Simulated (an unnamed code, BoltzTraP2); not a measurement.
**Strain and the band edges of BeTe**

Aim: how do the band edges of BeTe move and split under small strains? The cell was relaxed beforehand at this level; its volume lies 6.0 % under that of the starting entry.

Calculated with the unnamed code; DFT LDA, scalar-relativistic, plane waves, PAW.

### Step 1. The structure

It takes space group P6_3mc (No. 186, hexagonal). Conventional cell: a = 3.912 Å, b = 3.912 Å, c = 6.463 Å, α = 90.00°, β = 90.00°, γ = 120.00°. Nearest to Be lie 4 Te at 2.40 to 2.41 Å. Nearest to Te lie 4 Be at 2.40 to 2.41 Å. Farther neighbours and most contacts between anions are not listed.

### Step 2. Tighter thresholds

The runs that follow take small differences, which need a base closer to rest than an ordinary relaxation gives.

input.yaml

```yaml
crystal:
  lattice:
    - [3.9117519988, 0.0, 0.0]
    - [-1.9558759994, 3.3876766042, 0.0]
    - [0.0, 0.0, 6.4633189468]
  atoms:
    - { symbol: Be, position: [0.6666666667, 0.3333333333, 0.5007930219] }
    - { symbol: Be, position: [0.3333333333, 0.6666666667, 0.0007930219] }
    - { symbol: Te, position: [0.6666666667, 0.3333333333, 0.8742079781] }
    - { symbol: Te, position: [0.3333333333, 0.6666666667, 0.3742079781] }
kpoints:
  mp_grid: { grid: [9, 9, 4] }
hamiltonian:
  xc: lda
scf:
  occupations: { method: fixed }
output:
  forces: true
  stress: true
  eigenvalues: true
relax:
  adjacent_minimum: "off"
  f_tol: 0.001
  max_steps: 60
  cell: { stress_tol: 0.01 }
```

Launch:

```
> dft run input.yaml --threads 2 --pin off --max-ram 5120MiB --backend cpu --events-out ev --progress --plain --runs-dir out
```

Numbers of over 12 decimals in the logs are rounded to 6 here.

Log:

```text
Engine: dft, aarch64-unknown-linux-gnu
Pseudopotentials: kind: paw
Pseudopotential: Be, paw, valence charge 2, recommended cutoff 420 eV (normal), Be.paw
Pseudopotential: Te, paw, valence charge 16, recommended cutoff 420 eV (normal), Te.paw
Functional definition: SPW92
  exchange = slater_x
  correlation = pw_c
Crystal: 4 atoms, lattice volume = 85.650 Å³
Basis set: ecut = 420 eV, 1689 PW (Γ)
[...]
cell:  # Å, volume = 85.6389 Å³
    - [3.911490, 0.0, 0]
    - [-1.955745, 3.387450, 0]
    - [0, 0, 6.463322]
  atoms:
    - { symbol: Be, position: [0.666667, 0.333333, 0.500817] }
    - { symbol: Be, position: [0.333333, 0.666667, 0.000816719] }
    - { symbol: Te, position: [0.666667, 0.333333, 0.874184] }
    - { symbol: Te, position: [0.333333, 0.666667, 0.374184] }
[key lines of the parts left out:]
SCF converged after 6 iterations
Free energy (F): -13832.286706 eV
Fermi energy:    7.832963 eV
P = ⅓ Tr σ = 0.0005 GPa (0.005 kbar)
```

Elapsed: 13 s, on 2 threads of Arm Neoverse V2, shared host; peak memory 0.34 GiB; 25 s of CPU time.

Little changed from the start: no atom moved by 0.005 Å and no cell edge by 0.1 %.

This step gave:

- free energy: -13832.2867 eV
- pressure: 5.12e-4 GPa
- energy per atom: -3458.0717 eV
- volume per atom: 21.41 Å³
- VBM k: 0, 0, 0
- CBM k: 0.3333, 0.3333, 0
- gap on the ground-state mesh: 2.064 eV
- direct gap on the ground-state mesh: 2.846 eV

### Step 3. Curvature at the band edges

The curvature is taken from levels at small steps around each extremum, in 13 directions and at two step lengths.

input.yaml

```yaml
crystal:
  lattice:
    - [3.9114902498, 0.0, 0.0]
    - [-1.9557451249, 3.387449923, 0.0]
    - [0.0, 0.0, 6.4633217837]
  atoms:
    - { symbol: Be, position: [0.6666666667, 0.3333333333, 0.5008167188] }
    - { symbol: Be, position: [0.3333333333, 0.6666666667, 0.0008167188] }
    - { symbol: Te, position: [0.6666666667, 0.3333333333, 0.8741842812] }
    - { symbol: Te, position: [0.3333333333, 0.6666666667, 0.3741842812] }
kpoints:
  mp_grid: { grid: [9, 9, 4] }
hamiltonian:
  xc: lda
scf:
  occupations: { method: gaussian, width: 0.01 }
  n_extra_bands: 10
output:
  eigenvalues: true
  eigenstates:
    kpoints:
      - [0.333333333, 0.333333333, 0.0]
      - [0.338313597, 0.330843201, 0.0]
      - [0.333333333, 0.337646369, 0.0]
      - [0.333333333, 0.333333333, 0.008229357]
      - [0.336854912, 0.334622321, 0.0]
      - [0.336854912, 0.328522768, 0.0]
      - [0.336854912, 0.331572544, 0.005819034]
      - [0.336854912, 0.331572544, -0.005819034]
      [... 204 more points cut here ...]
checkpoint:
  read: start.run
  write: ck
  compress: false
  write_wavefunctions: false
  write_every: 100000
```

Log:

```text
[...]
Crystal: 4 atoms, lattice volume = 85.639 Å³
Basis set: ecut = 420 eV, 1689 PW (Γ)
Bands: 28, of which v1, the nominal top of the filled ones, is band 18 counted from 1 (17 counted from 0)
Symmetry: 12 space group operations
[...]
k-points: 36 of 324 (time reversal used)
[...]
--- Band table (eV; the first three rows and the last of 36) ---
  k-point 0: bands = [... 14 lower, 6.5213, 7.6147, 7.8330, 7.8330, 10.6789, 11.1526, 11.1526, 11.3142, ... 6 higher]
  k-point 1: bands = [... 14 lower, 6.6711, 6.6711, 7.5788, 7.5788, 10.7929, 11.4124, 11.4124, 11.5040, ... 6 higher]
  k-point 2: bands = [... 14 lower, 7.0773, 7.0773, 7.0773, 7.0773, 11.1124, 11.1124, 12.0327, 12.0327, ... 6 higher]
  k-point 35: bands = [... 14 lower, 3.6623, 3.6623, 5.9947, 5.9947, 11.0981, 11.0981, 12.5412, 12.5412, ... 6 higher]
[key lines of the parts left out:]
SCF converged after 3 iterations
Free energy (F): -13832.286706 eV
Fermi energy:    8.864838 eV
```

The job ended after 22 s (2 threads; peak memory 0.47 GiB).

This step gave:

| Property | Result |
| --- | --- |
| gap | 2.064 eV |
| least direct gap at the extrema | 2.846 eV |

Principal masses from central differences at 0.008 and 0.03 1/Å; none where several bands meet, where no mass tensor could be fitted or where the gap at the point is too small for a parabola. Band extrema:

```
      band  point      k1      k2  k3  valleys in the zone  degeneracy  E - E_VBM (eV)  direct gap there (eV)  m1 (m_e)  m2 (m_e)  m3 (m_e)  DOS mass of one valley (m_e)  conductivity mass (m_e)  non-parabolicity (1/eV)
conduction      K  0.3333  0.3333   0                    2           1           2.064                  5.182     0.265     0.448     0.448                         0.376                    0.364                        -
conduction      M       0    -0.5   0                    3           1           2.099                  3.399     0.143      1.34      1.47                         0.656                    0.356                        -
conduction      Γ       0       0   0                    1           1           2.846                  2.846     0.195     0.195      1.94                         0.419                    0.278                        -
   valence      Γ       0       0   0                    1           2               0                  2.846         -         -         -                             -                        -                        -
```

The refined gap is 2.064 eV, within a few meV of the value on the ground-state mesh. Spin–orbit coupling is left out, and with these heavy atoms it can move the edges and change the masses.

### Step 4. Strained cell: uniform, +0.5 %

Uniform scaling of the cell gives the volume potentials and the stiffness against it.

The cell differs from the one that the last finished run ended in (a 3.911 → 3.931 Å, b 3.911 → 3.931 Å, c 6.463 → 6.496 Å).

input.yaml

```yaml
crystal:
  lattice:
    - [3.931047701, 0.0, 0.0]
    - [-1.9655238505, 3.4043871726, 0.0]
    - [0.0, 0.0, 6.4956383926]
  atoms:
    - { symbol: Be, position: [0.6666666667, 0.3333333333, 0.5008167188] }
    - { symbol: Be, position: [0.3333333333, 0.6666666667, 0.0008167188] }
    - { symbol: Te, position: [0.6666666667, 0.3333333333, 0.8741842812] }
    - { symbol: Te, position: [0.3333333333, 0.6666666667, 0.3741842812] }
kpoints:
  mp_grid: { grid: [6, 6, 4] }
hamiltonian:
  xc: lda
scf:
  occupations: { method: gaussian, width: 0.01 }
  n_extra_bands: 8
output:
  forces: true
  stress: true
  eigenvalues: true
  eigenstates:
    kpoints:
      - [0.333333333, 0.333333333, 0.0]
      - [0.5, 0.5, 0.0]
      - [0.0, 0.5, 0.0]
      - [0.5, 0.0, 0.0]
      - [0.0, 0.0, 0.0]
  write_potential: true
  volumetric_format: npy
relax:
  adjacent_minimum: "off"
  f_tol: 0.002
  max_steps: 30
```

Log:

```text
[...]
--- Relaxed structure (3 steps of the walk, 3 accepted, 0 SCFs on fresh bases) ---
  F+E_penalty+E_count = -13832.27538993 eV   max|allowed force component| = 4.751e-6 eV/Å
  atoms:
    - { symbol: Be, position: [0.666667, 0.333333, 0.500745] }
    - { symbol: Be, position: [0.333333, 0.666667, 0.000744936] }
    - { symbol: Te, position: [0.666667, 0.333333, 0.874256] }
    - { symbol: Te, position: [0.333333, 0.666667, 0.374256] }
[key lines of the parts left out:]
SCF converged after 3 iterations
Free energy (F): -13832.275390 eV
Fermi energy:    8.683583 eV
P = ⅓ Tr σ = -0.8935 GPa (-8.935 kbar)
```

The job ended after 6.3 s (2 threads; peak memory 0.32 GiB).

Hardly anything moved in the relaxation; the energy changed by under 0.2 meV an atom.

From the run's Fermi level; bands 1 to 18 are filled. Levels at the listed points:

```
    k1      k2  k3  band 16 (eV)  band 17 (eV)  band 18 (eV)  band 19 (eV)  band 20 (eV)  band 21 (eV)
0.3333  0.3333   0        -4.183        -4.183        -4.112         1.061         4.966         4.966
   0.5     0.5   0        -3.863        -3.553        -2.333         1.064         2.692         3.161
     0     0.5   0        -3.863        -3.553        -2.333         1.064         2.692         3.161
   0.5       0   0        -3.863        -3.553        -2.333         1.064         2.692         3.161
     0       0   0        -1.269        -1.061        -1.061          1.75          2.28          2.28
```

The pressure is -0.89 GPa.

### Step 5. Strained cell: uniform, -0.5 %

The opposite sign, so that central differences cancel the even orders.

The cell differs from the one that the last finished run ended in (a 3.931 → 3.892 Å, b 3.931 → 3.892 Å, c 6.496 → 6.431 Å).

Changes to input.yaml since step 4:

```diff
@@ -2,5 +2,5 @@
   lattice:
-    - [3.931047701, 0.0, 0.0]
-    - [-1.9655238505, 3.4043871726, 0.0]
-    - [0.0, 0.0, 6.4956383926]
+    - [3.8919327985, 0.0, 0.0]
+    - [-1.9459663993, 3.3705126734, 0.0]
+    - [0.0, 0.0, 6.4310051747]
   atoms:
```

Log:

```text
[...]
Crystal: 4 atoms, lattice volume = 84.361 Å³
Basis set: ecut = 420 eV, 1677 PW (Γ)
Bands: 26, of which v1, the nominal top of the filled ones, is band 18 counted from 1 (17 counted from 0)
Symmetry: 12 space group operations
[...]
k-points: 21 of 144 (time reversal used)
[...]
--- Relaxed structure (2 steps of the walk, 2 accepted, 0 SCFs on fresh bases) ---
  F+E_penalty+E_count = -13832.27474764 eV   max|allowed force component| = 2.565e-4 eV/Å
  atoms:
    - { symbol: Be, position: [0.666667, 0.333333, 0.5008167188] }
    - { symbol: Be, position: [0.333333, 0.666667, 0.000816719] }
    - { symbol: Te, position: [0.666667, 0.333333, 0.8741842812] }
    - { symbol: Te, position: [0.333333, 0.666667, 0.3741842812] }
[key lines of the parts left out:]
SCF converged after 3 iterations
Free energy (F): -13832.274748 eV
Fermi energy:    9.052214 eV
P = ⅓ Tr σ = 1.0176 GPa (10.176 kbar)
```

The job ended after 4.5 s (2 threads; peak memory 0.31 GiB).

No atom moved by 0.005 Å in the relaxation.

From the run's Fermi level; bands 1 to 18 are filled. Levels at the listed points:

```
    k1      k2  k3  band 16 (eV)  band 17 (eV)  band 18 (eV)  band 19 (eV)  band 20 (eV)  band 21 (eV)
0.3333  0.3333   0        -4.262        -4.262        -4.191         1.002         5.111         5.111
   0.5     0.5   0        -3.926         -3.62        -2.333         1.067         2.776         3.212
     0     0.5   0        -3.926         -3.62        -2.333         1.067         2.776         3.212
   0.5       0   0        -3.926         -3.62        -2.333         1.067         2.776         3.212
     0       0   0        -1.227        -1.002        -1.002         1.876         2.295         2.295
```

The pressure is 1.02 GPa.

### Step 6. Strained cell: along x, +0.5 %

A stretch along x gives the potentials and stresses for that axis.

The cell differs from the one that the last finished run ended in (a 3.892 → 3.931 Å, b 3.892 → 3.916 Å, c 6.431 → 6.463 Å).

Changes to input.yaml since step 5:

```diff
@@ -2,5 +2,5 @@
   lattice:
-    - [3.8919327985, 0.0, 0.0]
-    - [-1.9459663993, 3.3705126734, 0.0]
-    - [0.0, 0.0, 6.4310051747]
+    - [3.931047701, 0.0, 0.0]
+    - [-1.9655238505, 3.387449923, 0.0]
+    - [0.0, 0.0, 6.4633217837]
   atoms:
```

Log:

```text
[...]
Crystal: 4 atoms, lattice volume = 86.067 Å³
Basis set: ecut = 420 eV, 1705 PW (Γ)
Bands: 26, of which v1, the nominal top of the filled ones, is band 18 counted from 1 (17 counted from 0)
Symmetry: 4 space group operations
[...]
k-points: 39 of 144 (time reversal used)
[...]
--- Relaxed structure (3 steps of the walk, 3 accepted, 0 SCFs on fresh bases) ---
  F+E_penalty+E_count = -13832.27824286 eV   max|allowed force component| = 1.785e-4 eV/Å
  atoms:
    - { symbol: Be, position: [0.666708, 0.333415, 0.500618] }
    - { symbol: Be, position: [0.333292, 0.666585, 0.000618161] }
    - { symbol: Te, position: [0.667117, 0.334234, 0.874383] }
    - { symbol: Te, position: [0.332883, 0.665766, 0.374383] }
[key lines of the parts left out:]
SCF converged after 4 iterations
Free energy (F): -13832.278243 eV
Fermi energy:    8.797563 eV
P = ⅓ Tr σ = -0.2792 GPa (-2.792 kbar)
```

Run time: 12 s. Hardware: 2 threads; peak memory 0.34 GiB; 23 s of CPU time.

Hardly anything moved in the relaxation; the energy changed by under 0.2 meV an atom.

From the run's Fermi level; bands 1 to 18 are filled. Levels at the listed points:

```
    k1      k2  k3  band 16 (eV)  band 17 (eV)  band 18 (eV)  band 19 (eV)  band 20 (eV)  band 21 (eV)
0.3333  0.3333   0        -4.207          -4.2        -4.122         1.056         5.023         5.048
   0.5     0.5   0         -3.87        -3.572         -2.31         1.079          2.75         3.209
     0     0.5   0        -3.919        -3.557        -2.357         1.024         2.688          3.17
   0.5       0   0         -3.87        -3.572         -2.31         1.079          2.75         3.209
     0       0   0        -1.234        -1.058        -1.024         1.774         2.267         2.299
```

### Step 7. Strained cell: along x, -0.5 %

The opposite sign, so that central differences cancel the even orders.

The cell differs from the one that the last finished run ended in (a 3.931 → 3.892 Å, b 3.916 → 3.907 Å, γ 120.1 → 119.9°).

Changes to input.yaml since step 6:

```diff
@@ -2,4 +2,4 @@
   lattice:
-    - [3.931047701, 0.0, 0.0]
-    - [-1.9655238505, 3.387449923, 0.0]
+    - [3.8919327985, 0.0, 0.0]
+    - [-1.9459663993, 3.387449923, 0.0]
     - [0.0, 0.0, 6.4633217837]
```

Log:

```text
[...]
Crystal: 4 atoms, lattice volume = 85.211 Å³
Basis set: ecut = 420 eV, 1681 PW (Γ)
Bands: 26, of which v1, the nominal top of the filled ones, is band 18 counted from 1 (17 counted from 0)
Symmetry: 4 space group operations
[...]
k-points: 39 of 144 (time reversal used)
[...]
--- Relaxed structure (3 steps of the walk, 3 accepted, 0 SCFs on fresh bases) ---
  F+E_penalty+E_count = -13832.27787280 eV   max|allowed force component| = 2.245e-4 eV/Å
  atoms:
    - { symbol: Be, position: [0.666620, 0.333241, 0.500951] }
    - { symbol: Be, position: [0.333380, 0.666759, 0.000951311] }
    - { symbol: Te, position: [0.666212, 0.332424, 0.874050] }
    - { symbol: Te, position: [0.333788, 0.667576, 0.374050] }
[key lines of the parts left out:]
SCF converged after 4 iterations
Free energy (F): -13832.277873 eV
Fermi energy:    8.936521 eV
P = ⅓ Tr σ = 0.3501 GPa (3.501 kbar)
```

It took 11 s on 2 threads; peak memory 0.35 GiB.

No atom moved by 0.005 Å in the relaxation.

From the run's Fermi level; bands 1 to 18 are filled. Levels at the listed points:

```
    k1      k2  k3  band 16 (eV)  band 17 (eV)  band 18 (eV)  band 19 (eV)  band 20 (eV)  band 21 (eV)
0.3333  0.3333   0        -4.245        -4.239         -4.18         1.007         5.027          5.05
   0.5     0.5   0         -3.92        -3.602        -2.357          1.05         2.718         3.162
     0     0.5   0        -3.869        -3.618        -2.309         1.107         2.779         3.204
   0.5       0   0         -3.92        -3.602        -2.357          1.05         2.718         3.162
     0       0   0        -1.264        -1.042        -1.007         1.847         2.279         2.307
```

### Step 8. Strained cell: along z, +0.5 %

A stretch along z gives the potentials and stresses for that axis.

The cell differs from the one that the last finished run ended in (a 3.892 → 3.911 Å, c 6.463 → 6.496 Å; other edges change by under 0.2 %).

Changes to input.yaml since step 7:

```diff
@@ -2,5 +2,5 @@
   lattice:
-    - [3.8919327985, 0.0, 0.0]
-    - [-1.9459663993, 3.387449923, 0.0]
-    - [0.0, 0.0, 6.4633217837]
+    - [3.9114902498, 0.0, 0.0]
+    - [-1.9557451249, 3.387449923, 0.0]
+    - [0.0, 0.0, 6.4956383926]
   atoms:
```

Log:

```text
[...]
Crystal: 4 atoms, lattice volume = 86.067 Å³
Basis set: ecut = 420 eV, 1689 PW (Γ)
Bands: 26, of which v1, the nominal top of the filled ones, is band 18 counted from 1 (17 counted from 0)
Symmetry: 12 space group operations
[...]
k-points: 21 of 144 (time reversal used)
[...]
--- Relaxed structure (3 steps of the walk, 3 accepted, 0 SCFs on fresh bases) ---
  F+E_penalty+E_count = -13832.27783686 eV   max|allowed force component| = 1.700e-5 eV/Å
  atoms:
    - { symbol: Be, position: [0.666667, 0.333333, 0.501067] }
    - { symbol: Be, position: [0.333333, 0.666667, 0.00106721] }
    - { symbol: Te, position: [0.666667, 0.333333, 0.873934] }
    - { symbol: Te, position: [0.333333, 0.666667, 0.373934] }
[key lines of the parts left out:]
SCF converged after 3 iterations
Free energy (F): -13832.277837 eV
Fermi energy:    8.804512 eV
P = ⅓ Tr σ = -0.2895 GPa (-2.895 kbar)
```

The job ended after 6.3 s (2 threads; peak memory 0.32 GiB; 12 s of CPU time).

From the run's Fermi level; bands 1 to 18 are filled. Levels at the listed points:

```
    k1      k2  k3  band 16 (eV)  band 17 (eV)  band 18 (eV)  band 19 (eV)  band 20 (eV)  band 21 (eV)
0.3333  0.3333   0        -4.205        -4.205        -4.153         1.029         4.982         4.982
   0.5     0.5   0        -3.863        -3.576        -2.332         1.089         2.718         3.157
     0     0.5   0        -3.863        -3.576        -2.332         1.089         2.718         3.157
   0.5       0   0        -3.863        -3.576        -2.332         1.089         2.718         3.157
     0       0   0        -1.282        -1.029        -1.029          1.84         2.306         2.306
```

(Continued in part 2 of 2.)

[Launcher and loader lines and one remark on files are left out of these logs.]

[Logs are printed without paths, hosts, clocks, repeated set-up lines and the standing remarks that a program may print on its own settings, such as how far it seeks lower states.]

[Hosts, paths, dates, database ids (printed as entryN), source tags and the programs' standing remarks are cut or masked in the printed files.]
